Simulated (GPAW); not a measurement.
# Cl K-edge XANES of AgCl (P2_1/m), part 2 of 2

What does one-electron theory with a core hole give for the Cl K edge of AgCl (P2_1/m)?

GPAW 26.7.0; X-ray absorption from dipole matrix elements to empty bands, plane-wave PAW LDA.

So far. Step 5 (Spectrum with FCH, Cl atom 3): The hole costs E(hole) − E(ground) = 2820.38 eV, and the lowest empty level of the hole cell on the spectrum's mesh lies at 3.74 eV, which puts the zero at 2824.12 eV. One term is added: -17.80 eV, since the hole is spin-paired here and a spin-polarised one costs that much less in the free atom (computed apart). The photon energy is then 2806.32 eV.

## Step 8: Spectrum with FCH, Cl atom 3

This attempt departs from the first core-hole run: cutoff (eV) to 160.

The input, xas.py:

```python
import numpy as np
from ase import Atoms
from ase.parallel import parprint, paropen
from gpaw import GPAW, PW, FermiDirac, Mixer, MixerDif, setup_paths
from gpaw.test import gen
setup_paths.insert(0, '.')
gen('Cl', name='fch1s', xcname='LDA', corehole=(1, 0, 1), write_xml=True)
from gpaw.mpi import world
world.barrier()

atoms = Atoms('Ag4Cl4',
    cell=[[-3.926879, 4.003047, 0],
     [-3.926879, -4.003047, 0],
     [3.377724, 0, 5.572425]],
    scaled_positions=[[0.357969, 0.607969, 0.781919],
     [0.857969, 0.107969, 0.781919],
     [0.142031, 0.892031, 0.218081],
     [0.642031, 0.392031, 0.218081],
     [0.347547, 0.097547, 0.737436],
     [0.847547, 0.597547, 0.737436],
     [0.152453, 0.402453, 0.262564],
     [0.652453, 0.902453, 0.262564]],
    pbc=True)
atoms.calc = calc = GPAW(legacy_gpaw=True, mode=PW(160, force_complex_dtype=True), xc='LDA', setups={4: 'fch1s'},
    kpts={'size': (4, 4, 3), 'gamma': True}, occupations=FermiDirac(0.02),
    charge=0, mixer=Mixer(0.1, 5, 50), maxiter=150,
    convergence={'density': 0.0001, 'eigenstates': 1e-6}, txt='scf.txt')
energy = atoms.get_potential_energy() + calc.get_reference_energy()
ef = calc.get_fermi_level()
out = dict(energy=energy, fermi=ef, forces=atoms.get_forces().tolist())
parprint(f'all-electron energy {energy:.4f} eV, Fermi level {ef:.4f} eV')
ev = np.array([[calc.get_eigenvalues(k, s) for k in range(len(calc.get_ibz_k_points()))] for s in range(calc.get_number_of_spins())])
out['homo'], out['lumo'], out['counts'] = ev[ev < ef].max(), ev[ev > ef].min(), sorted(set((ev < ef).sum((0, 2)).tolist()))
out['filled'] = (ev[:, 0] < ef).sum(1).tolist()

from ase.units import Ha
from gpaw.xas import dipole_matrix_elements
nb = int(calc.get_number_of_electrons() / 2) + 107
top, nb = nb, nb + 8 + nb // 12
nscf = calc.fixed_density(kpts={'size': (3, 3, 3), 'gamma': True}, nbands=nb,
    convergence={'bands': top, 'eigenstates': 5e-3}, maxiter=60, txt='nscf.txt')
cell = atoms.cell.array
ops = [cell.T @ U.T @ np.linalg.inv(cell.T) for U in nscf.wfs.kd.symmetry.op_scc]
filled = [48]  # bands filled in the ground state, by spin
E = np.arange(-6, 34, 0.1)
fwhm = np.interp(E, [4, 25], [0.9, 3.5])
Y, X, zero, highest = 0, 0, 1e9, 1e9
for spin in range(nscf.get_number_of_spins()):
    wfs = nscf.wfs
    mine = wfs.bd.get_slice()  # this rank's bands
    A = dipole_matrix_elements(wfs.setups[4])
    eps = np.zeros((wfs.kd.nibzkpts, nb))
    d = np.zeros((3, A.shape[1], wfs.kd.nibzkpts, nb), complex)
    for kpt in wfs.kpt_u:
        if kpt.s == spin and 4 in kpt.P_ani:
            eps[kpt.k, mine] = kpt.eps_n * Ha
            d[:, :, kpt.k, mine] = (kpt.weight * wfs.nspins / 2) ** 0.5 * np.inner(A, kpt.P_ani[4])
    world.sum(eps)
    world.sum(d)
    T = np.einsum('amkn,bmkn->abkn', d, d.conj()).real
    T = sum(np.einsum('ai,ijkn,bj->abkn', R, T, R) for R in ops) / len(ops)
    empty = np.ones_like(eps, bool) & (np.arange(nb) >= filled[spin])
    zero, highest = min(zero, eps[empty].min()), min(highest, eps[:, top - 1].min())
    lines = [(eps, T, empty)] if spin == 0 else lines + [(eps, T, empty)]
for eps, T, empty in lines:
    f = np.einsum('aakn->akn', T).reshape(3, -1)
    x = eps.ravel() - zero
    w = np.interp(x, E, fwhm) / 2.35482
    g = np.exp(-0.5 * ((E[:, None] - x) / w) ** 2) / (w * (2 * np.pi) ** 0.5)
    Y = Y + (f * empty.ravel()) @ g.T
    X = X + (f * ~empty.ravel()) @ g.T
out.update(E=E.round(2).tolist(), xas=Y.tolist(), xes=X.tolist(), zero=zero, valid=highest - zero, nk=len(eps), nb=nb)
for i in range(0, len(E), 10):
    parprint(f'{E[i]:7.2f}', *(f'{v:10.3e}' for v in Y[:, i]))
import json
with paropen('out.json', 'w') as f:
    json.dump(out, f)
```

Run with:

```console
> OMP_NUM_THREADS=1 mpirun -n 4 gpaw python xas.py
```

Run time: 16 s. Hardware: 4 MPI ranks of Intel Xeon Platinum 8375C at 2.90GHz (Ice Lake), shared host; peak memory 0.22 GiB; 62 s of CPU time.

The run finished. A setting was moved off its sound value on purpose, so it serves as a test and not as the result.

The fault put into the input: the cutoff is far too low.

This run also has another mesh (3×3×3 against 5×5×4), so the 11 % r.m.s. difference can't be laid on the changed setting alone. The highest intensity below 16 eV goes from 6.8 eV (2.46) to 6.8 eV (2.64).

| E (eV) | first run | this run |
| --- | --- | --- |
| -2.0 | 0.00 | 0.00 |
| -0.5 | 0.00 | 0.00 |
| 1.0 | 0.11 | 0.12 |
| 2.5 | 1.26 | 0.99 |
| 4.0 | 0.87 | 0.98 |
| 5.5 | 1.34 | 1.07 |
| 7.0 | 2.41 | 2.59 |
| 8.5 | 0.91 | 1.07 |
| 10.0 | 0.52 | 0.53 |
| 11.5 | 0.45 | 0.50 |
| 13.0 | 0.48 | 0.41 |
| 14.5 | 0.88 | 0.70 |
| 16.0 | 1.29 | 1.15 |
| 17.5 | 1.40 | 1.46 |
| 19.0 | 1.22 | 1.32 |
| 20.5 | 1.21 | 1.21 |
| 22.0 | 1.20 | 1.24 |
| 23.5 | 1.20 | 1.14 |
| 25.0 | 1.37 | 1.19 |
| 26.5 | 1.58 | 1.42 |
| 28.0 | 1.52 | 1.44 |
| 29.5 | 1.25 | 1.22 |
| 31.0 | 1.07 | 1.07 |

## Step 9: What the core hole does

Both curves are counted from their own zero, so only the shift of weight within the empty states shows.

| E (eV) | no hole | FCH |
| --- | --- | --- |
| -2.0 | 0.00 | 0.00 |
| -1.0 | 0.00 | 0.00 |
| 0.0 | 0.01 | 0.01 |
| 1.0 | 0.17 | 0.11 |
| 2.0 | 0.67 | 0.79 |
| 3.0 | 1.96 | 1.47 |
| 4.0 | 1.24 | 0.87 |
| 5.0 | 0.82 | 0.90 |
| 6.0 | 1.46 | 1.88 |
| 7.0 | 2.28 | 2.41 |
| 8.0 | 1.96 | 1.33 |
| 9.0 | 1.06 | 0.68 |
| 10.0 | 0.69 | 0.52 |
| 11.0 | 0.61 | 0.49 |
| 12.0 | 0.48 | 0.42 |
| 13.0 | 0.43 | 0.48 |
| 14.0 | 0.54 | 0.72 |
| 15.0 | 0.75 | 1.04 |
| 16.0 | 0.99 | 1.29 |
| 17.0 | 1.16 | 1.41 |
| 18.0 | 1.14 | 1.35 |
| 19.0 | 1.02 | 1.22 |
| 20.0 | 0.98 | 1.19 |
| 21.0 | 1.01 | 1.22 |
| 22.0 | 1.00 | 1.20 |
| 23.0 | 0.97 | 1.18 |
| 24.0 | 0.97 | 1.23 |
| 25.0 | 1.06 | 1.37 |
| 26.0 | 1.23 | 1.53 |
| 27.0 | 1.38 | 1.60 |
| 28.0 | 1.39 | 1.52 |
| 29.0 | 1.28 | 1.34 |
| 30.0 | 1.14 | 1.17 |
| 31.0 | 1.03 | 1.07 |
| 32.0 | 0.96 | 1.04 |

With each curve scaled to its own mean, the area from −2 to 6 eV with the hole is 5.0 against 5.6, and the centre of weight from −1 to 20 eV moves by +0.7 eV (first and strongest maxima below 20 eV: 3.1 eV (1.97), 7.3 eV (2.39) and 17.4 eV (1.18) without the hole, 3.0 eV (1.47), 6.8 eV (2.46) and 17.1 eV (1.41) with it): the weight at the onset falls, probably as the absorber's own filled states drop away from the neighbours' empty ones and mix less with them.

## Step 10: What came out

* absorber and edge: Cl K, atom 3 of the ground-state input (counted from 1)
* surroundings: 3 Ag at 2.77 Å, 2 Ag at 2.86 Å and 1 Ag at 2.90 Å (distorted octahedral, site symmetry m)
* highest intensity below 16 eV: 6.8 eV above the zero, height 2.46
* photon energy of the zero, with the added terms: 2806.3 eV (raw 2824.1 eV; LDA puts this hole about 10 eV below PBE, itself good to a few eV)

What this shows: The Cl K edge of atom 3, with 3 Ag at 2.77 Å, 2 Ag at 2.86 Å and 1 Ag at 2.90 Å (distorted octahedral, site symmetry m), has its highest intensity of the first 16 eV at 6.8 eV above the zero, near 2813 eV in photon energy (LDA puts this hole about 10 eV below PBE, itself good to a few eV), 2.5 times the mean level of the first 20 eV (Gaussian full width 0.9 eV up to 4 eV, rising linearly to 3.5 eV at 25 eV). With each curve scaled to its own mean, the area from −2 to 6 eV with the hole is 5.0 against 5.6, and the centre of weight from −1 to 20 eV moves by +0.7 eV (first and strongest maxima below 20 eV: 3.1 eV (1.97), 7.3 eV (2.39) and 17.4 eV (1.18) without the hole, 3.0 eV (1.47), 6.8 eV (2.46) and 17.1 eV (1.41) with it): the weight at the onset falls, probably as the absorber's own filled states drop away from the neighbours' empty ones and mix less with them. Changing the core hole from full to half alters the shape by 13 % r.m.s., a modest effect on the whole. At the Cl K edge of atom 3 polarisation matters most near 6.6 eV, where the curves differ by 0.9 on this scale. The holes are only 5.6 Å apart, so the shape is probably not converged with cell size; no larger cell was run here. The mesh is coarse (0.28 Å⁻¹ between points), so small maxima may be mesh ripples. The structure is a computed Materials Project entry and may be a hypothetical form.

[Logs are printed without paths, hosts, clocks, repeated set-up lines and the standing remarks that a program may print on its own settings, such as how far it seeks lower states.]

[Hosts, paths, dates, database ids (printed as entryN), source tags and the programs' standing remarks are cut or masked in the printed files.]

[Lists of maxima count a maximum above −3 eV only where it reaches 4 % of the highest in the window and stands out from its surroundings by 2 % of it (1.5 % where it reaches 55 %); shoulders and weaker maxima are passed over, and of the rest the first, up to two pre-edge ones and the few strongest are named.]
